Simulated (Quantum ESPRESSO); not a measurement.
# ZrO2 (P4_2/nmc): Raman and infrared activity, part 3 of 3

Wanted: vibrational spectra of ZrO2 (P4_2/nmc) from linear and non-linear response.

Quantum ESPRESSO 8.0 development, patched; DFT LDA, scalar-relativistic, plane waves, PseudoDojo norm-conserving pseudopotentials.

So far, mean static dielectric constant: step 6 (modes with the sum rule) 40.1; step 7 (ASR simple) 40.0. The relaxed cell has a = 3.556, c = 5.108 Å (conventional setting).

### Step 8. Sum rules set otherwise (asr no)

Without the rule the raw error of the acoustic modes shows.

Input file dynmat.in:

```
 &input
    fildyn='g.dyn',
    asr='no',
    fileig='dynmat.eig',
    lperm=.true.,
 /
```

Launch:

```
> dynmat.x -in dynmat.in > dynmat.out
```

Log:

```text
[banner, memory and clock lines left out]
Program DYNMAT v.8.0dev

     Reading Dynamical Matrix from file g.dyn
     ...Force constants read
     ...epsilon and Z* read
     ...Raman cross sections read
     A direction for q was not specified:TO-LO splitting will be absent

     Polarizability (A^3 units)
     multiply by 0.396429 for Clausius-Mossotti correction (not under assume_isolated = 'mt')
        24.339056    0.000000    0.000000
         0.000000   24.339056    0.000000
         0.000000    0.000000   21.752726

     IR activities are in (D/A)^2/amu units
     Raman activities are in A^4/amu units
     multiply Raman by 0.024698 for Clausius-Mossotti correction (not under assume_isolated = 'mt')

# mode   [cm-1]    [THz]      IR          Raman   depol.fact
    1     -3.10   -0.0931    0.0000         0.0000    0.2964
    2     -3.10   -0.0931    0.0000         0.0000    0.6577
    3      2.35    0.0705    0.0000         0.0000    0.2569
    4    143.73    4.3090    0.0000         1.2487    0.7500
    5    143.73    4.3090    0.0000         1.2487    0.7500
    6    146.21    4.3834   24.0113         0.0000    0.7455
    7    146.21    4.3834   24.0113         0.0000    0.7481
    8    266.16    7.9793    0.0000        96.0196    0.2526
    9    323.23    9.6903    0.0000        19.2759    0.7500
   10    334.65   10.0324   50.5002         0.0000    0.3395
   11    441.83   13.2456   42.8843         0.0000    0.7322
   12    441.83   13.2456   42.8843         0.0000    0.7468
   13    463.62   13.8990    0.0000        19.7492    0.7500
   14    463.62   13.8990    0.0000        19.7492    0.7500
   15    600.02   17.9883    0.0000        24.6076    0.7500
   16    649.23   19.4635    0.0000        48.2545    0.7500
   17    649.23   19.4635    0.0000        48.2545    0.7500
   18    663.38   19.8877    0.0000         0.0000    0.7493

Electronic dielectric permittivity tensor (relative, adimensional)
         5.735289    0.000000    0.000000
         0.000000    5.735289    0.000000
         0.000000    0.000000    5.232106

 ... with zone-center polar mode contributions
        50.076851    0.000000   -0.000000
         0.000000   50.076851    0.000000
        -0.000000    0.000000   20.122558

 [cm-1]
[end of the log left out, with the tail of the file of modes that dynmat.x writes under the same name]
```

The job ended after 0.44 s (1 thread of Arm Neoverse V2, shared host).

Read from the output:

```
mean static dielectric constant : 40.09
```

Zone-centre frequencies as printed; negative means imaginary. Modes:

```
mode  frequency (cm⁻¹)
   1              -3.1
   2              -3.1
   3              2.35
   4             143.7
   5             143.7
   6             146.2
   7             146.2
   8             266.2
   9             323.2
  10             334.6
  11             441.8
  12             441.8
  13             463.6
  14             463.6
  15               600
  16             649.2
  17             649.2
  18             663.4
```

Against the first rule no mode moves by more than 3.2 cm⁻¹.

### Step 9. Modes along a direction of q (1 0 0)

A longitudinal polar mode sets up a macroscopic field that stiffens it; the term hangs on the direction from which q goes to zero.

Input file dynmat.in:

```
 &input
    fildyn='g.dyn',
    asr='crystal',
    fileig='dynmat.eig',
    q(1)=1.0,
    q(2)=0.0,
    q(3)=0.0,
 /
```

Launch:

```
> dynmat.x -in dynmat.in > dynmat.out
```

Log:

```text
[banner, memory and clock lines left out]
Program DYNMAT v.8.0dev

     Reading Dynamical Matrix from file g.dyn
     ...Force constants read
     ...epsilon and Z* read
     ...Raman cross sections read
     Acoustic Sum Rule: || Z*(ASR) - Z*(orig)|| =    2.622285E-03
     Acoustic Sum Rule: ||dyn(ASR) - dyn(orig)||=    7.120491E-05

     Polarizability (A^3 units)
     multiply by 0.396429 for Clausius-Mossotti correction (not under assume_isolated = 'mt')
        24.339056    0.000000    0.000000
         0.000000   24.339056    0.000000
         0.000000    0.000000   21.752726

     IR activities are in (D/A)^2/amu units
     Raman activities are in A^4/amu units
     multiply Raman by 0.024698 for Clausius-Mossotti correction (not under assume_isolated = 'mt')

# mode   [cm-1]    [THz]      IR          Raman   depol.fact
    1      0.00    0.0000    0.0000         0.0000    0.3570
    2      0.00    0.0000    0.0000         0.0000    0.2716
    3      0.00    0.0000    0.0000         0.0000    0.7449
    4    143.73    4.3090    0.0000         1.2487    0.7500
    5    143.73    4.3090    0.0000         1.2487    0.7500
    6    146.26    4.3849   24.0063         0.0000    0.7285
    7    261.37    7.8356    2.2235         0.0000    0.2538
    8    266.16    7.9793    0.0000        96.0196    0.2526
    9    323.23    9.6903    0.0000        19.2759    0.7500
   10    334.63   10.0319   50.4743         0.0000    0.3367
   11    441.84   13.2460   42.8882         0.0000    0.7202
   12    463.62   13.8990    0.0000        19.7492    0.7500
   13    463.62   13.8990    0.0000        19.7492    0.7500
   14    600.02   17.9883    0.0000        24.6076    0.7500
   15    649.23   19.4635    0.0000        48.2545    0.7500
   16    649.23   19.4635    0.0000        48.2545    0.7500
   17    663.38   19.8877    0.0000         0.0000    0.7462
   18    730.37   21.8960   64.6710         0.0000    0.7500

[end of the log left out, with the tail of the file of modes that dynmat.x writes under the same name]
```

Elapsed: 0.44 s, on 1 thread.

This step gave:

- highest mode moved by the LO-TO term: 730.4 cm⁻¹

Zone-centre frequencies as printed; negative means imaginary. Modes:

```
mode  frequency (cm⁻¹)
   1                 0
   2                 0
   3                 0
   4             143.7
   5             143.7
   6             146.3
   7             261.4
   8             266.2
   9             323.2
  10             334.6
  11             441.8
  12             463.6
  13             463.6
  14               600
  15             649.2
  16             649.2
  17             663.4
  18             730.4
```

The field moves 2 modes; the highest of them now lies at 730 cm⁻¹, where the highest that moved away lay at 442.

### Step 10. The LO-TO splitting (0 0 1)

Input file dynmat.in:

```
 &input
    fildyn='g.dyn',
    asr='crystal',
    fileig='dynmat.eig',
    q(1)=0.0,
    q(2)=0.0,
    q(3)=1.0,
 /
```

Launch:

```
> dynmat.x -in dynmat.in > dynmat.out
```

Log:

```text
[banner, memory and clock lines left out]
Program DYNMAT v.8.0dev

     Reading Dynamical Matrix from file g.dyn
     ...Force constants read
     ...epsilon and Z* read
     ...Raman cross sections read
     Acoustic Sum Rule: || Z*(ASR) - Z*(orig)|| =    2.622285E-03
     Acoustic Sum Rule: ||dyn(ASR) - dyn(orig)||=    7.120491E-05

     Polarizability (A^3 units)
     multiply by 0.396429 for Clausius-Mossotti correction (not under assume_isolated = 'mt')
        24.339056    0.000000    0.000000
         0.000000   24.339056    0.000000
         0.000000    0.000000   21.752726

     IR activities are in (D/A)^2/amu units
     Raman activities are in A^4/amu units
     multiply Raman by 0.024698 for Clausius-Mossotti correction (not under assume_isolated = 'mt')

# mode   [cm-1]    [THz]      IR          Raman   depol.fact
    1     -0.00   -0.0000    0.0000         0.0000    0.6890
    2      0.00    0.0000    0.0000         0.0000    0.5746
    3      0.00    0.0000    0.0000         0.0000    0.3498
    4    143.73    4.3090    0.0000         1.2487    0.7500
    5    143.73    4.3090    0.0000         1.2487    0.7500
    6    146.26    4.3849   24.0063         0.0000    0.6941
    7    146.26    4.3849   24.0063         0.0000    0.5036
    8    266.16    7.9793    0.0000        96.0196    0.2526
    9    323.23    9.6903    0.0000        19.2759    0.7500
   10    441.84   13.2460   42.8882         0.0000    0.7496
   11    441.84   13.2460   42.8882         0.0000    0.7168
   12    463.62   13.8990    0.0000        19.7492    0.7500
   13    463.62   13.8990    0.0000        19.7492    0.7500
   14    600.02   17.9883    0.0000        24.6076    0.7500
   15    649.23   19.4635    0.0000        48.2545    0.7500
   16    649.23   19.4635    0.0000        48.2545    0.7500
   17    656.15   19.6708   50.4743         0.0000    0.7469
   18    663.38   19.8877    0.0000         0.0000    0.7421

[end of the log left out, with the tail of the file of modes that dynmat.x writes under the same name]
```

Elapsed: 0.44 s, on 1 thread.

Numbers from this step:

- highest mode moved by the LO-TO term: 656.1 cm⁻¹

Zone-centre frequencies as printed; negative means imaginary. Modes:

```
mode  frequency (cm⁻¹)
   1                 0
   2                 0
   3                 0
   4             143.7
   5             143.7
   6             146.3
   7             146.3
   8             266.2
   9             323.2
  10             441.8
  11             441.8
  12             463.6
  13             463.6
  14               600
  15             649.2
  16             649.2
  17             656.1
  18             663.4
```

The field moves one mode, from 335 to 656 cm⁻¹; the others stay.

### Step 11. Modes along a direction of q (1 1 1)

Input file dynmat.in:

```
 &input
    fildyn='g.dyn',
    asr='crystal',
    fileig='dynmat.eig',
    q(1)=1.0,
    q(2)=1.0,
    q(3)=1.0,
 /
```

Launch:

```
> dynmat.x -in dynmat.in > dynmat.out
```

Log:

```text
[banners, grids, parts of the stress and lines that vanish by symmetry left out]
[banner, memory and clock lines left out]
Program DYNMAT v.8.0dev

     Reading Dynamical Matrix from file g.dyn
     ...Force constants read
     ...epsilon and Z* read
     ...Raman cross sections read
     Acoustic Sum Rule: || Z*(ASR) - Z*(orig)|| =    2.622285E-03
     Acoustic Sum Rule: ||dyn(ASR) - dyn(orig)||=    7.120491E-05

     Polarizability (A^3 units)
     multiply by 0.396429 for Clausius-Mossotti correction (not under assume_isolated = 'mt')
        24.339056    0.000000    0.000000
         0.000000   24.339056    0.000000
         0.000000    0.000000   21.752726

     IR activities are in (D/A)^2/amu units
     Raman activities are in A^4/amu units
     multiply Raman by 0.024698 for Clausius-Mossotti correction (not under assume_isolated = 'mt')

# mode   [cm-1]    [THz]      IR          Raman   depol.fact
    1     -0.00   -0.0000    0.0000         0.0000    0.2912
    2     -0.00   -0.0000    0.0000         0.0000    0.5186
[...]
17    663.38   19.8877    0.0000         0.0000    0.7435
   18    710.03   21.2862   61.1817         0.0000    0.7415

[end of the log left out, with the tail of the file of modes that dynmat.x writes under the same name]
```

Run time: 0.44 s. Hardware: 1 thread.

Numbers from this step:

* highest mode moved by the LO-TO term: 710.0 cm⁻¹

Zone-centre frequencies as printed; negative means imaginary. Modes:

```
mode  frequency (cm⁻¹)
   1                 0
   2                 0
   3                 0
   4             143.7
   5             143.7
   6             146.3
   7             217.2
   8             266.2
   9             323.2
  10             376.3
  11             441.8
  12             463.6
  13             463.6
  14               600
  15             649.2
  16             649.2
  17             663.4
  18               710
```

The field moves 3 modes; the highest of them now lies at 710 cm⁻¹, where the highest that moved away lay at 442.

### Step 12. Results

```
space group after relaxation                                           : P4_2/nmc
volume per atom                                                        : 10.8 Å³
gap on the k-mesh                                                      : 3.98 eV
highest optical zone-centre mode (no LO-TO term)                       : 663.4 cm⁻¹
lowest optical zone-centre mode                                        : 143.7 cm⁻¹
highest mode moved by the LO-TO term                                   : 730.4 cm⁻¹
mean high-frequency dielectric constant                                : 5.57
largest Born charge in size (third of the trace)                       : 5.53 e
mean static dielectric constant                                        : 40.1
imaginary optical modes at the zone centre (no q mesh in this session) : none
```

**Reading.** The largest Raman activity of ZrO2 (P4_2/nmc) lies at 649 cm⁻¹ and the strongest infrared line at 442 cm⁻¹ (transverse modes). At the LDA level the optical modes of ZrO2 (P4_2/nmc) at the zone centre (no LO-TO term) run from 144 to 663 cm⁻¹. Along the directions run, the highest mode that the macroscopic field moves lies at 730 cm⁻¹. Lattice motion raises the mean dielectric constant from 5.568 to 40.07. The Born charge of O is -2.763 e against a formal charge of -2: displacements drive charge along the bonds, a mark of mixed ionic and covalent bonding and of large LO-TO splittings. Of the 15 optical modes, 9 are Raman active alone, 5 are infrared active alone and 1 is silent; inversion symmetry keeps the two sets apart. These are harmonic frequencies at zero temperature: anharmonic shifts and linewidths and thermal expansion are left out. The build is a development version in which the Raman tensors of release 7.5 are mended; dynmat.x leaves out the electro-optic term of LO lines.

[Host names and launcher messages were left out of these logs when they were recorded.]

[Logs are printed without paths, hosts, clocks, repeated set-up lines and the standing remarks that a program may print on its own settings, such as how far it seeks lower states.]

[Hosts, paths, dates, database ids (printed as entryN), source tags and the programs' standing remarks are cut or masked in the printed files.]
